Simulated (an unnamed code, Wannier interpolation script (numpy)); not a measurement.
# Fe: cost and accuracy of the Hall conductivities, part 3 of 3

Aim: repeat the whole chain for Fe with tighter settings, and see what each step buys.

unnamed code; PBEsol, plane waves, spinors with spin–orbit coupling; Wannier interpolation.

So far. Step 8 (SCF on spinors, the unnamed code): The run ends ferromagnetic, in the typed pattern. Step 8 (SCF on spinors, the unnamed code): Against the run before, the free energy moves by -180 meV an atom.

The database entry behind the starting cell differs from later determinations by our own check (an axis about 0.7 % long against later determinations), so it need not match the best structure at ambient conditions.

### 10. Sums over the zone

Level of this step: Wannier interpolation of PBEsol plane-wave DFT on spinors with spin-orbit coupling, norm-conserving fully relativistic potentials; rigid bands, intrinsic parts; majority spin along the axis (Wannier interpolation script (numpy)).

The script again builds its own model from the overlaps and sums it.

Input file berry.in:

```
seed = w
model = projections
fermi_energy = 17.12284
temperature = 300
threads = 2
electrons = 8
moments = 0.000 0.000 2.346
meshes = 24 24 24  56 56 56  88 88 88
reduce_mesh = true
outer_window = 8.78 64.49
frozen_window = 8.78 21.12
subspace_iterations = 15
spread_steps = 150
start = atomic
l_leaves_out = 2  # p shells of the metals
broadening = 0.2
plane = -0.5 -0.5 -0.0  1 0 0  0 1 0
plane_points = 61
node_window = 0.2
node_mesh = 14
tight_binding_limit = true
bands_file = bands.tsv
path = 0 0 0  0.5 -0.5 0.5  -0 0 0.5  0 0 0  0.25 0.25 0.25  0.5 -0.5 0.5
check_window = 1.5
```

Run with:

```bash
python berry.py berry.in
```

The program printed:

```text
Wannier interpolation of Berry-phase quantities

 bands 45, functions 18, k-points 512 (8 8 8), neighbours 12
 states in the outer window: 29 to 36; frozen: 10 to 12
 subspace: Omega_I = 10.6186 A^2 after 15 iterations; least singular value of the projections 7.48e-02; spread descent 17 steps; share on the trial orbitals 0.9906
 total spread 17.3607 A^2
   n      centre (A)                     spread (A^2)
   1    0.0000    0.0000    0.0000     1.4108
   2    0.0000    0.0000    0.0000     1.4464
   3    0.0000    0.0000    0.0000     1.5744
   4    0.0000    0.0000    0.0000     1.6352
   5    0.0000    0.0000    0.0000     1.5759
   6    0.0000    0.0000    0.0000     1.6353
[...]
sums are averaged over 16 operations of the point group (8 with time reversal)
 Fermi level of the model for 8 electrons at 300 K: 17.1061 eV (-17 meV from the typed one)

 bands on the path within 1.5 eV of the Fermi level: miss against the run's own, r.m.s. 2.6 meV, largest 13 meV (699 levels)
 model ready after 14 s

 anomalous Hall conductivity at the Fermi level (S/cm)
   mesh            T = 0: yz          zx          xy    |  T: yz          zx          xy       seconds   points summed
   24   24   24          0.0         0.0      -675.4  |         0.0         0.0      -723.3       3.6     13824
   56   56   56          0.0         0.0      -879.8  |         0.0         0.0     -1067.6       5.0     20480
   88   88   88          0.0         0.0      -785.1  |         0.0         0.0      -819.8      15.1     64512
 mesh 24 24 24: spin Hall z:xy x:yz y:zx     -14.1     850.5     750.4; orbital    2152.6    2213.7    2173.4; Nernst   0.000   0.000   0.250
 mesh 56 56 56: spin Hall z:xy x:yz y:zx     136.0     559.8     546.0; orbital    2349.3    2547.8    2427.0; Nernst   0.000   0.000   0.256
 mesh 88 88 88: spin Hall z:xy x:yz y:zx      49.4     727.3     718.8; orbital    2197.7    2223.5    2225.3; Nernst   0.000   0.000  -0.175
 without the off-diagonal position elements, mesh 56 56 56, at T:         0.0         0.0     -1062.9
 largest part removed by the averaging on the shifted mesh 24 24 24 (noise of model and mesh): ahc 61, shc 388, ohc 45

 at the Fermi level, T = 300 K: states below 7.999, density of states 1.283 /eV a cell
 anomalous Nernst conductivity yz zx xy (A/(m K)):     0.000     0.000    -0.175
 plasma energies xx yy zz (eV):    6.160    6.160    6.138
 spin moment of the model (muB):    0.000    0.000    2.371
 orbital moment about the atoms (muB):   0.0000   0.0000   0.0563
 spin Hall conductivity ((hbar/e) S/cm); rows current, columns field
   x         0.0        0.0        0.0
             0.0        0.0      727.3
             0.0     -718.8        0.0
   y         0.0        0.0     -727.3
             0.0        0.0        0.0
           718.8        0.0        0.0
   z         0.0       49.4        0.0
           -49.4        0.0        0.0
             0.0        0.0        0.0
 orbital (atom-centred) Hall conductivity ((hbar/e) S/cm); rows current, columns field
   x         0.0        0.0        0.0
             0.0        0.0     2223.5
             0.0    -2225.3        0.0
   y         0.0        0.0    -2223.5
             0.0        0.0        0.0
          2225.3        0.0        0.0
   z         0.0     2197.7        0.0
         -2197.7        0.0        0.0
             0.0        0.0        0.0
[...]
curvature map on 61 x 61 points: largest |Omega| x y z (A^2)       33.3       33.3       53.4

 touching points of neighbouring bands within 0.2 eV: 25 found (3 s; the search isn't exhaustive)
    k (fractional)              lower band  E-EF (eV)  Chern number
  -0.1586   0.1586   0.1760        8       0.020 line or unresolved
   0.1586  -0.1586   0.1760        8       0.020 line or unresolved
  -0.1240   0.1240  -0.1149        8      -0.012 line or unresolved
   0.1240  -0.1240  -0.1149        8      -0.012 line or unresolved
   0.0882  -0.0882   0.0937        8      -0.009 line or unresolved
  -0.0882   0.0882   0.0937        8      -0.009 line or unresolved
  -0.4944   0.4944  -0.2347        7       0.128 line or unresolved
   0.0882  -0.0882  -0.0839        8      -0.008 line or unresolved
  -0.0882   0.0882  -0.0839        8      -0.008 line or unresolved
  -0.4655   0.4655   0.2306        7       0.091 line or unresolved
  -0.0835   0.0835   0.0877        8      -0.008 line or unresolved
   0.0348   0.0348  -0.0348        9       0.037       -1
  -0.2210   0.2210  -0.4375        7       0.011 line or unresolved
   0.2210  -0.2210  -0.4375        7       0.011 line or unresolved
  -0.4710  -0.4710   0.4710        6      -0.027       +1
   0.0798  -0.0798   0.0788        8      -0.006 line or unresolved
  -0.4175   0.4175  -0.0428        7      -0.053 line or unresolved
   0.4175  -0.4175  -0.0428        7      -0.053 line or unresolved
   0.1963  -0.1963  -0.3955        7      -0.174 line or unresolved
  -0.1963   0.1963  -0.3955        7      -0.174 line or unresolved
   0.4351  -0.4351   0.0380        8       0.147 line or unresolved
  -0.4351   0.4351   0.0380        8       0.147 line or unresolved
  -0.2308   0.2308  -0.4664        7       0.093 line or unresolved
   0.2308  -0.2308  -0.4664        7       0.093 line or unresolved
  -0.0348  -0.0348   0.0348        9       0.037       +1

 done after 47 s
```

It took 47 s on 2 threads of Arm Neoverse V2, shared host; peak memory 0.95 GiB.

The model follows the run's bands within 1.5 eV of the Fermi energy to 2.6 meV r.m.s. and 13 meV at worst, inside the 50 and 400 meV that were set as limits.

On the meshes from coarse to fine the Hall conductivity along the spin axis at 300 K reads -723, -1068 and -820 S/cm. The last step changes it by about 30 %, so the sum is not converged.

On the meshes from coarse to fine the spin Hall component z:xy at 300 K reads -14, 136 and 49 (hbar/e) S/cm. The last step changes it by about 175 %, so the sum is not converged.

### 11. Trends

```tsv
run	Hall conductivity along the spin axis (S/cm)	spin Hall conductivity ((hbar/e) S/cm)	miss along the path near the Fermi energy, r.m.s. (eV)	core-minutes
860 eV, SCF 8×8×8, Wannier 5×5×5	-669	76	0.0369	2.8
980 eV, SCF 10×10×10, Wannier 7×7×7	-764	93	0.00700	4.5
1220 eV, SCF 13×13×13, Wannier 8×8×8	-820	49	0.00256	6.9
```

The runs together. Anomalous Hall conductivity against shift of the Fermi energy, zero at the neutral filling:

```tsv
shift of the Fermi energy (eV)	860 eV, SCF 8×8×8, Wannier 5×5×5 (S/cm)	980 eV, SCF 10×10×10, Wannier 7×7×7 (S/cm)	1220 eV, SCF 13×13×13, Wannier 8×8×8 (S/cm)
-1.50	19.5	253	96
-1.40	268	475	329
-1.35	338	556	385
-1.25	90.7	37.5	166
-1.20	-286	-436	-369
-1.10	-871	-1140	-1112
-1.00	-1582	-1301	-1427
-0.95	-1384	-1441	-1557
-0.85	64.2	-6	-82.1
-0.75	390	487	494
-0.70	107	351	301
-0.60	98.2	360	193
-0.55	139	436	235
-0.45	-304	27.8	-33.5
-0.35	-352	-270	-301
-0.30	-397	-410	-130
-0.20	-534	-566	-440
-0.10	-603	-833	-704
-0.05	-615	-842	-791
0.00	-669	-764	-820
0.05	-639	-637	-766
0.10	-570	-588	-692
0.20	-530	-950	-587
0.30	-497	-590	-498
0.35	-470	-447	-463
0.45	-396	-400	-396
0.55	-352	-398	-378
0.60	-353	-395	-386
0.70	-344	-385	-380
0.75	-354	-377	-372
0.85	-373	-363	-361
0.95	-352	-371	-370
1.00	-347	-373	-364
1.10	-360	-363	-337
1.20	-330	-394	-355
1.25	-344	-410	-365
1.35	-386	-413	-384
1.40	-386	-433	-382
1.50	-382	-465	-434
```

### 12. Summary of results

```yaml
hall_conductivity_along_the_spin_axis_860_ev_scf_8x8x8_wannier_5x5x5: -669 S/cm
hall_conductivity_along_the_spin_axis_980_ev_scf_10x10x10_wannier_7x7x7: -764 S/cm, in doubt
hall_conductivity_along_the_spin_axis_1220_ev_scf_13x13x13_wannier_8x8x8: -820 S/cm, in doubt
```

What this shows: From the first to the last of the runs compared the Hall conductivity along the spin axis goes from -669 to -820 S/cm, at 2.5 times the cost; the last two runs differ by about 56, less than the last mesh step of their own sums (248), so at the Fermi energy no effect of these settings is shown. In doubt for 860 eV, SCF 8×8×8, Wannier 5×5×5: the spin Hall value (not converged in the mesh; on the coarsest mesh the averaging over the point group removed a part that isn't small against it). In doubt for 980 eV, SCF 10×10×10, Wannier 7×7×7: the Hall value (not converged in the mesh) and the spin Hall value (not converged in the mesh; on the coarsest mesh the averaging over the point group removed a part that isn't small against it). In doubt for 1220 eV, SCF 13×13×13, Wannier 8×8×8: the Hall value (not converged in the mesh) and the spin Hall value (not converged in the mesh; on the coarsest mesh the averaging over the point group removed a part that isn't small against it). The key l_leaves_out is set in some of the runs alone, so the orbital Hall values in their logs rest on different operators. The spin Hall value goes 76? → 93? → 49? (? marks a value in doubt). Even the last cutoff lies under the one recommended for the potentials. The net moment goes 2.43 → 2.26 → 2.38 μB, and the miss along the path 37 → 7.0 → 2.6 meV. Only the intrinsic part is computed; wherever there are carriers, scattering adds side-jump and skew parts of either sign. The typed magnetic state was kept.

Computed beside measured (counted along the magnetisation):

```tsv
run	computed (S/cm)	measured	ratio
860 eV, SCF 8×8×8, Wannier 5×5×5	669	1032	0.65
980 eV, SCF 10×10×10, Wannier 7×7×7	764	1032	0.74
1220 eV, SCF 13×13×13, Wannier 8×8×8	820	1032	0.79
```

Verdict: The last run gives 0.79 of the measured value, fair agreement. The cited paper computes 753 S/cm itself, close to the value here, so the miss is not peculiar to this run. The direction of the moments in the measurement isn't matched here. Measured values hold side-jump and skew-scattering parts, disorder and temperature, and differ between samples; the intrinsic part is sensitive to where the functional puts states near the Fermi energy.

[Logs and program files are shortened in this print: banners, set-up blocks, solver, clock and traceback lines can be left out without a mark of their own.]

[Logs are printed without paths, hosts, clocks, repeated set-up lines and the standing remarks that a program may print on its own settings, such as how far it seeks lower states.]

[Hosts, paths, dates, database ids (printed as entryN), source tags and the programs' standing remarks are cut or masked in the printed files.]

[Where a cell is said to come from a database of computed structures, the database is the Materials Project.]

[Lattice constants of own cells that a recipe calls measured were typed without a cited source.]
